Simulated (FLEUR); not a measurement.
# TmBrO monolayer: which magnetic order is lowest

A self-consistent run ends on one state, which hangs on the start. Several orders of TmBrO monolayer are started in FLEUR and their energies compared.

Method: PBE with U = 3.6 eV on Tm f; all-electron FLAPW film, Dirac cores, scalar-relativistic bands, in FLEUR MaX-R8.1.

Report form: the programs' logs are mostly left out.

## Step 1: Starting point

The cell holds 6 atoms: 2 Tm, 2 Br and 2 O. Cell: a = 3.765 Å, b = 3.765 Å, c = 20.513 Å, α = 90.0°, β = 90.0°, γ = 90.0°. It derives from TmBrO. one layer cut from the bulk crystal, unrelaxed. Vacuum lies along c.

As a file:

```xyz
6
Lattice="3.7646 0.0000 0.0000 0.0000 3.7646 0.0000 0.0000 0.0000 20.5126" Properties=species:S:1:pos:R:3
Tm    0.0000    1.8823   11.3569
Tm    1.8823    0.0000    9.1556
Br    1.8823    0.0000   13.0126
O     0.0000    0.0000   10.2563
O     1.8823    1.8823   10.2563
Br    0.0000    1.8823    7.5000
```

The settings of this session are cheaper than careful work needs (see the inputs), so it shows what such settings give, not the properties of the crystal.

## Step 2: Run 1 (ferro ++)

The parallel start comes first: it shows whether parallel moments hold. The U counters the self-interaction that shrinks the moments of a localised shell.

The file n_mmp_mat seeds the f occupations with whole cubic orbitals by Hund's first rule, so that the U acts from the first pass. inpgen writes inp.xml from crystal.txt; cutoffs, mixing, functional, smearing and local orbitals are then set in the file. The k list default-1 (kpts.xml, not shown) is a Γ-centred 4×4×1 mesh; where the ranks do not divide the number of points, some are split in two of half the weight.

inp.xml

```
<?xml version="1.0" encoding="UTF-8" standalone="no"?>
<fleurInput fleurInputVersion="0.39">
   <comment>
      TmBrO
   </comment>
   <calculationSetup>
      <cutoffs Kmax="4.26" Gmax="12.8" GmaxXC="12.8" numbands="0"/>
      <scfLoop itmax="130" minDistance="0.0001" maxIterBroyd="15" imix="Anderson" alpha="0.1" precondParam="0.0" spinf="2.0" sdNocoIR="T"/>
      <coreElectrons ctail="T" frcor="F" kcrel="0" coretail_lmax="0"/>
      <xcFunctional name="pbe" relativisticCorrections="F"/>
      <magnetism jspins="2"/>
      <soc l_soc="F" theta="0.0" phi="0.0" spav="F"/>
      <expertModes spex="0" secvar="F"/>
      <geometryOptimization l_f="F" forcealpha="1.0" forcemix="BFGS" epsdisp="0.00001" epsforce="0.00001"/>
      <ldaU l_linMix="F" mixParam="0.05" spinf="1.0"/>
   </calculationSetup>
   <cell>
      <bzIntegration valenceElectrons="72.0" mode="hist" fermiSmearingEnergy="0.00293995">
         <kPointListSelection listName="default-1"/>
         <xi:include xmlns:xi="http://www.w3.org/2001/XInclude" href="kpts.xml"> </xi:include>
      </bzIntegration>
      <xi:include xmlns:xi="http://www.w3.org/2001/XInclude" href="sym.xml"> </xi:include>
      <filmLattice scale="1.0" dVac="16.82" dTilda="19.32">
         <bravaisMatrixFilm>
            <row-1>    7.1140629686691597     0.0000000000000000</row-1>
            <row-2>    0.0000000000000000     7.1140629686691597</row-2>
         </bravaisMatrixFilm>
         <vacuumEnergyParameters vacuum="1" spinUp="-.25" spinDown="-.25"/>
      </filmLattice>
   </cell>
   <atomSpecies>
      <species name="Thulium (T2.002" element="Tm" atomicNumber="69">
         <mtSphere radius="2.5" gridPoints="827" logIncrement="0.016"/>
         <atomicCutoffs lmax="10" lnonsphr="8"/>
         <electronConfig flipSpins="F">
            <coreConfig>(1s1/2) (2s1/2) (2p1/2) (2p3/2) (3s1/2) (3p1/2) (3p3/2) (4s1/2) (3d3/2) (3d5/2) (4p1/2) (4p3/2) (4d3/2) (4d5/2)</coreConfig>
            <valenceConfig>(5s1/2) (5p1/2) (5p3/2) (6s1/2) (4f5/2) (4f7/2)</valenceConfig>
            <stateOccupation state="(4f5/2)" spinUp="3.0" spinDown="2.5714285714286"/>
            <stateOccupation state="(4f7/2)" spinUp="4.0" spinDown="3.4285714285714"/>
         </electronConfig>
         <energyParameters s="6" p="6" d="5" f="4"/>
         <ldaU l="3" U="3.6" J="0.0" l_amf="F"/>
         <lo type="SCLO" l="0" n="5" eDeriv="0"/>
         <lo type="SCLO" l="1" n="5" eDeriv="0"/>
      </species>
      <species name="Bromine (Br)" element="Br" atomicNumber="35">
         <mtSphere radius="2.8" gridPoints="925" logIncrement="0.014"/>
         <atomicCutoffs lmax="10" lnonsphr="8"/>
         <electronConfig flipSpins="F">
            <coreConfig>(1s1/2) (2s1/2) (2p1/2) (2p3/2) (3s1/2) (3p1/2) (3p3/2) (3d3/2) (3d5/2)</coreConfig>
            <valenceConfig>(4s1/2) (4p1/2) (4p3/2)</valenceConfig>
            <stateOccupation state="(4p1/2)" spinUp="0.833333" spinDown="0.833333"/>
            <stateOccupation state="(4p3/2)" spinUp="1.666667" spinDown="1.666667"/>
         </electronConfig>
         <energyParameters s="4" p="4" d="4" f="4"/>
      </species>
      <species name="Oxygen (O)" element="O" atomicNumber="8">
         <mtSphere radius="1.41" gridPoints="467" logIncrement="0.023"/>
         <atomicCutoffs lmax="6" lnonsphr="4"/>
         <electronConfig flipSpins="F">
            <coreConfig>(1s1/2)</coreConfig>
            <valenceConfig>(2s1/2) (2p1/2) (2p3/2)</valenceConfig>
            <stateOccupation state="(2p1/2)" spinUp="0.666667" spinDown="0.666667"/>
            <stateOccupation state="(2p3/2)" spinUp="1.333333" spinDown="1.333333"/>
         </electronConfig>
         <energyParameters s="2" p="2" d="3" f="4"/>
      </species>
   </atomSpecies>
   <atomGroups>
      <atomGroup species="Thulium (T2.002">
         <filmPos label="                   1">-1.000/4.000 1.000/4.000 2.0799133658</filmPos>
         <filmPos label="                   2">1.000/4.000 -1.000/4.000 -2.0799133658</filmPos>
         <force calculate="T" relaxXYZ="TTT"/>
      </atomGroup>
      <atomGroup species="Bromine (Br)">
         <filmPos label="                   3">1.000/4.000 -1.000/4.000 5.2086020271</filmPos>
         <filmPos label="                   6">-1.000/4.000 1.000/4.000 -5.2086020271</filmPos>
         <force calculate="T" relaxXYZ="TTT"/>
      </atomGroup>
      <atomGroup species="Oxygen (O)">
         <filmPos label="                   4">-1.000/4.000 -1.000/4.000 .0000000000</filmPos>
         <filmPos label="                   5">1.000/4.000 1.000/4.000 .0000000000</filmPos>
         <force calculate="T" relaxXYZ="TTT"/>
      </atomGroup>
   </atomGroups>
   <output dos="F" band="F" slice="F">
      <bandDOS minEnergy="-.5*Htr" maxEnergy="0.5*Htr" sigma="0.015" storeEVData="T"/>
      <plotting iplot="0" polar="F">
         <plot TwoD="T" vec1="  1.0  0.0  0.0" vec2="  0.0  1.0  0.0" vec3="  0.0  0.0  1.0" zero="  0.0  0.0 -0.5" file="plot"/>
      </plotting>
      <moessbauerParams electricFieldGradient="F" isomerShift="F" coreHyperfine="F" valenceHyperfine="F"/>
   </output>
</fleurInput>
```

crystal.txt

```
TmBrO
&input film=T cartesian=F /
3.76460000000  0.00000000000  0.00000000000
0.00000000000  3.76460000000  0.00000000000
0.00000000000  0.00000000000  1.00000000000
1.8897261246
1.0 1.0 1.0

6
69 0.00000000000  0.50000000000  2.07991336585 : 2.002
69 0.50000000000  0.00000000000  -2.07991336585 : 2.002
35 0.50000000000  0.00000000000  5.20860202713
8 0.00000000000  0.00000000000  0.00000000000
8 0.50000000000  0.50000000000  0.00000000000
35 0.00000000000  0.50000000000  -5.20860202713

&kpt div1=4 div2=4 div3=1 gamma=T /
```

On the command line:

```
> OMP_NUM_THREADS=1 inpgen -f crystal.txt > inpgen.log  # inp.xml is then edited as shown
> OMP_NUM_THREADS=2 mpirun -n 2 fleur_MPI > fleur.log
```

Wall time 84 s (2 MPI ranks of AMD EPYC 9R45, shared host); peak memory 0.38 GiB.

Spin moment in the muffin-tin sphere by atom:

```
atom  spin moment in the muffin-tin sphere (μB)
 Tm1                                       1.97
 Tm2                                       1.97
 Br3                                       0.00
  O4                                       0.02
  O5                                       0.02
 Br6                                       0.00
```

Read from the output:

- free energy: -885145.6388 eV
- program's band gap on this mesh (in a metal only a level spacing): 1.416 eV
- magnetization: 4 μB
- final state: ferromagnetic

After 30 cycles the largest moment stands at 1.97 μB.

## Step 3: Start 2: antiferro +-

Reversing part of the moments tests the sign of the couplings between them.

Edit inp.xml of step 2 so:

```diff
@@ -28,2 +28,3 @@
          <vacuumEnergyParameters vacuum="1" spinUp="-.25" spinDown="-.25"/>
+         <vacuumEnergyParameters vacuum="2" spinUp="-.25" spinDown="-.25"/>
       </filmLattice>
@@ -39,2 +40,16 @@
             <stateOccupation state="(4f7/2)" spinUp="4.0" spinDown="3.4285714285714"/>
+         </electronConfig>
+         <energyParameters s="6" p="6" d="5" f="4"/>
+         <ldaU l="3" U="3.6" J="0.0" l_amf="F"/>
+         <lo type="SCLO" l="0" n="5" eDeriv="0"/>
+         <lo type="SCLO" l="1" n="5" eDeriv="0"/>
+      </species>
+      <species name="Thulium (T-2.002" element="Tm" atomicNumber="69">
+         <mtSphere radius="2.5" gridPoints="827" logIncrement="0.016"/>
+         <atomicCutoffs lmax="10" lnonsphr="8"/>
+         <electronConfig flipSpins="F">
+            <coreConfig>(1s1/2) (2s1/2) (2p1/2) (2p3/2) (3s1/2) (3p1/2) (3p3/2) (4s1/2) (3d3/2) (3d5/2) (4p1/2) (4p3/2) (4d3/2) (4d5/2)</coreConfig>
+            <valenceConfig>(5s1/2) (5p1/2) (5p3/2) (6s1/2) (4f5/2) (4f7/2)</valenceConfig>
+            <stateOccupation state="(4f5/2)" spinUp="2.5714285714286" spinDown="3.0"/>
+            <stateOccupation state="(4f7/2)" spinUp="3.4285714285714" spinDown="4.0"/>
          </electronConfig>
@@ -70,4 +85,7 @@
       <atomGroup species="Thulium (T2.002">
-         <filmPos label="                   1">-1.000/4.000 1.000/4.000 2.0799133658</filmPos>
-         <filmPos label="                   2">1.000/4.000 -1.000/4.000 -2.0799133658</filmPos>
+         <filmPos label="                   1">.0000000000 1.000/2.000 2.0799133658</filmPos>
+         <force calculate="T" relaxXYZ="TTT"/>
+      </atomGroup>
+      <atomGroup species="Thulium (T-2.002">
+         <filmPos label="                   2">1.000/2.000 .0000000000 -2.0799133658</filmPos>
          <force calculate="T" relaxXYZ="TTT"/>
@@ -75,4 +93,3 @@
       <atomGroup species="Bromine (Br)">
-         <filmPos label="                   3">1.000/4.000 -1.000/4.000 5.2086020271</filmPos>
-         <filmPos label="                   6">-1.000/4.000 1.000/4.000 -5.2086020271</filmPos>
+         <filmPos label="                   3">1.000/2.000 .0000000000 5.2086020271</filmPos>
          <force calculate="T" relaxXYZ="TTT"/>
@@ -80,4 +97,8 @@
       <atomGroup species="Oxygen (O)">
-         <filmPos label="                   4">-1.000/4.000 -1.000/4.000 .0000000000</filmPos>
-         <filmPos label="                   5">1.000/4.000 1.000/4.000 .0000000000</filmPos>
+         <filmPos label="                   4">.0000000000 .0000000000 .0000000000</filmPos>
+         <filmPos label="                   5">1.000/2.000 1.000/2.000 .0000000000</filmPos>
+         <force calculate="T" relaxXYZ="TTT"/>
+      </atomGroup>
+      <atomGroup species="Bromine (Br)">
+         <filmPos label="                   6">.0000000000 1.000/2.000 -5.2086020271</filmPos>
          <force calculate="T" relaxXYZ="TTT"/>
```

Edit crystal.txt of step 2 so:

```diff
@@ -10,3 +10,3 @@
 69 0.00000000000  0.50000000000  2.07991336585 : 2.002
-69 0.50000000000  0.00000000000  -2.07991336585 : 2.002
+69 0.50000000000  0.00000000000  -2.07991336585 : -2.002
 35 0.50000000000  0.00000000000  5.20860202713
```

Elapsed: 3.3 min, on 2 MPI ranks; peak memory 0.47 GiB.

Spin moment in the muffin-tin sphere by atom:

```
atom  spin moment in the muffin-tin sphere (μB)
 Tm1                                       1.97
 Tm2                                      -1.97
 Br3                                       0.00
  O4                                       0.00
  O5                                       0.00
 Br6                                       0.00
```

Numbers from this step:

```yaml
free_energy: -885145.6413 eV
program_s_band_gap_on_this_mesh_in_a_metal_only_a_level_spacing: 1.497 eV
magnetization: 0 μB
final_state: antiferromagnetic
```

It lies 1.23 meV a seeded atom under the first start, and its largest moment is 1.97 μB against 1.97 μB.

## Step 4: Order 3, typed as no spin polarisation

A spinless run shows what the cell costs with no moments; under a U that can hold a penalty on part-filled orbitals beside the lost exchange.

Edit inp.xml of step 3 so:

```diff
@@ -10,3 +10,3 @@
       <xcFunctional name="pbe" relativisticCorrections="F"/>
-      <magnetism jspins="2"/>
+      <magnetism jspins="1"/>
       <soc l_soc="F" theta="0.0" phi="0.0" spav="F"/>
@@ -28,3 +28,2 @@
          <vacuumEnergyParameters vacuum="1" spinUp="-.25" spinDown="-.25"/>
-         <vacuumEnergyParameters vacuum="2" spinUp="-.25" spinDown="-.25"/>
       </filmLattice>
@@ -32,3 +31,3 @@
    <atomSpecies>
-      <species name="Thulium (T2.002" element="Tm" atomicNumber="69">
+      <species name="Thulium (Tm)" element="Tm" atomicNumber="69">
          <mtSphere radius="2.5" gridPoints="827" logIncrement="0.016"/>
@@ -38,18 +37,4 @@
             <valenceConfig>(5s1/2) (5p1/2) (5p3/2) (6s1/2) (4f5/2) (4f7/2)</valenceConfig>
-            <stateOccupation state="(4f5/2)" spinUp="3.0" spinDown="2.5714285714286"/>
-            <stateOccupation state="(4f7/2)" spinUp="4.0" spinDown="3.4285714285714"/>
-         </electronConfig>
-         <energyParameters s="6" p="6" d="5" f="4"/>
-         <ldaU l="3" U="3.6" J="0.0" l_amf="F"/>
-         <lo type="SCLO" l="0" n="5" eDeriv="0"/>
-         <lo type="SCLO" l="1" n="5" eDeriv="0"/>
-      </species>
-      <species name="Thulium (T-2.002" element="Tm" atomicNumber="69">
-         <mtSphere radius="2.5" gridPoints="827" logIncrement="0.016"/>
-         <atomicCutoffs lmax="10" lnonsphr="8"/>
-         <electronConfig flipSpins="F">
-            <coreConfig>(1s1/2) (2s1/2) (2p1/2) (2p3/2) (3s1/2) (3p1/2) (3p3/2) (4s1/2) (3d3/2) (3d5/2) (4p1/2) (4p3/2) (4d3/2) (4d5/2)</coreConfig>
-            <valenceConfig>(5s1/2) (5p1/2) (5p3/2) (6s1/2) (4f5/2) (4f7/2)</valenceConfig>
-            <stateOccupation state="(4f5/2)" spinUp="2.5714285714286" spinDown="3.0"/>
-            <stateOccupation state="(4f7/2)" spinUp="3.4285714285714" spinDown="4.0"/>
+            <stateOccupation state="(4f5/2)" spinUp="2.785714" spinDown="2.785714"/>
+            <stateOccupation state="(4f7/2)" spinUp="3.714286" spinDown="3.714286"/>
          </electronConfig>
@@ -84,8 +69,5 @@
    <atomGroups>
-      <atomGroup species="Thulium (T2.002">
-         <filmPos label="                   1">.0000000000 1.000/2.000 2.0799133658</filmPos>
-         <force calculate="T" relaxXYZ="TTT"/>
-      </atomGroup>
-      <atomGroup species="Thulium (T-2.002">
-         <filmPos label="                   2">1.000/2.000 .0000000000 -2.0799133658</filmPos>
+      <atomGroup species="Thulium (Tm)">
+         <filmPos label="                   1">-1.000/4.000 1.000/4.000 2.0799133658</filmPos>
+         <filmPos label="                   2">1.000/4.000 -1.000/4.000 -2.0799133658</filmPos>
          <force calculate="T" relaxXYZ="TTT"/>
@@ -93,3 +75,4 @@
       <atomGroup species="Bromine (Br)">
-         <filmPos label="                   3">1.000/2.000 .0000000000 5.2086020271</filmPos>
+         <filmPos label="                   3">1.000/4.000 -1.000/4.000 5.2086020271</filmPos>
+         <filmPos label="                   6">-1.000/4.000 1.000/4.000 -5.2086020271</filmPos>
          <force calculate="T" relaxXYZ="TTT"/>
@@ -97,8 +80,4 @@
       <atomGroup species="Oxygen (O)">
-         <filmPos label="                   4">.0000000000 .0000000000 .0000000000</filmPos>
-         <filmPos label="                   5">1.000/2.000 1.000/2.000 .0000000000</filmPos>
-         <force calculate="T" relaxXYZ="TTT"/>
-      </atomGroup>
-      <atomGroup species="Bromine (Br)">
-         <filmPos label="                   6">.0000000000 1.000/2.000 -5.2086020271</filmPos>
+         <filmPos label="                   4">-1.000/4.000 -1.000/4.000 .0000000000</filmPos>
+         <filmPos label="                   5">1.000/4.000 1.000/4.000 .0000000000</filmPos>
          <force calculate="T" relaxXYZ="TTT"/>
```

Edit crystal.txt of step 3 so:

```diff
@@ -9,4 +9,4 @@
 6
-69 0.00000000000  0.50000000000  2.07991336585 : 2.002
-69 0.50000000000  0.00000000000  -2.07991336585 : -2.002
+69 0.00000000000  0.50000000000  2.07991336585
+69 0.50000000000  0.00000000000  -2.07991336585
 35 0.50000000000  0.00000000000  5.20860202713
```

Run time: 41 s. Hardware: 2 MPI ranks; peak memory 0.31 GiB; 99 s of CPU time.

Numbers from this step:

```
free energy                                                       : -885142.1311 eV
program's band gap on this mesh (in a metal only a level spacing) : 0.3415 eV
final state                                                       : non-magnetic (no spin polarisation)
```

It lies 1754 meV a seeded atom over the first start.

## Step 5: An attempt with other settings

A slip in the input shows what the program catches and what it lets pass.

Edit inp.xml of step 2 so:

```diff
@@ -7,3 +7,3 @@
       <cutoffs Kmax="4.26" Gmax="12.8" GmaxXC="12.8" numbands="0"/>
-      <scfLoop itmax="130" minDistance="0.0001" maxIterBroyd="15" imix="Anderson" alpha="0.1" precondParam="0.0" spinf="2.0" sdNocoIR="T"/>
+      <scfLoop itmax="75" minDistance="0.0001" maxIterBroyd="15" imix="Anderson" alpha="0.1" precondParam="0.0" spinf="2.0" sdNocoIR="T"/>
       <coreElectrons ctail="T" frcor="F" kcrel="0" coretail_lmax="0"/>
@@ -11,3 +11,3 @@
       <magnetism jspins="2"/>
-      <soc l_soc="F" theta="0.0" phi="0.0" spav="F"/>
+      <soc l_soc="T" theta="0.37" phi="0.11" spav="F"/>
       <expertModes spex="0" secvar="F"/>
```

crystal.txt is that of step 2.

It took 2.6 s on 2 MPI ranks; peak memory 0.08 GiB.

The run ended with an error.

The program's message: “Symmetry operations incompatible with spin quantization axis are present.”

The fault in the input: spin-orbit coupling along an axis that the symmetry forbids.

The symmetry operations must keep the spin axis; inpgen finds them when the axis is given by &soc.

## Step 6: Ranking

Free energies are divided by the number of seeded atoms.

Orders:

```
               start        final state  typed order kept  energy over the lowest (meV a seeded atom)  largest sphere moment (μB)  net moment (μB a primitive cell)  mesh matched  CPU time (s)
            ferro ++      ferromagnetic               yes                                       1.227                       1.971                                 4           yes         197.1
        antiferro +-  antiferromagnetic               yes                                           0                       1.968                                 0           yes         444.3
no spin polarisation       non-magnetic                 -                                        1755                           0                                 0           yes         98.94
```

(Continued in part 2 of 2.)

[Logs and program files are shortened in this print: banners, set-up blocks, solver, clock and traceback lines can be left out without a mark of their own.]

[Logs are printed without paths, hosts, clocks, repeated set-up lines and the standing remarks that a program may print on its own settings, such as how far it seeks lower states.]

[Hosts, paths, dates, database ids (printed as entryN), source tags and the programs' standing remarks are cut or masked in the printed files.]

[Where a cell is said to come from a database of computed structures, the database is the Materials Project.]
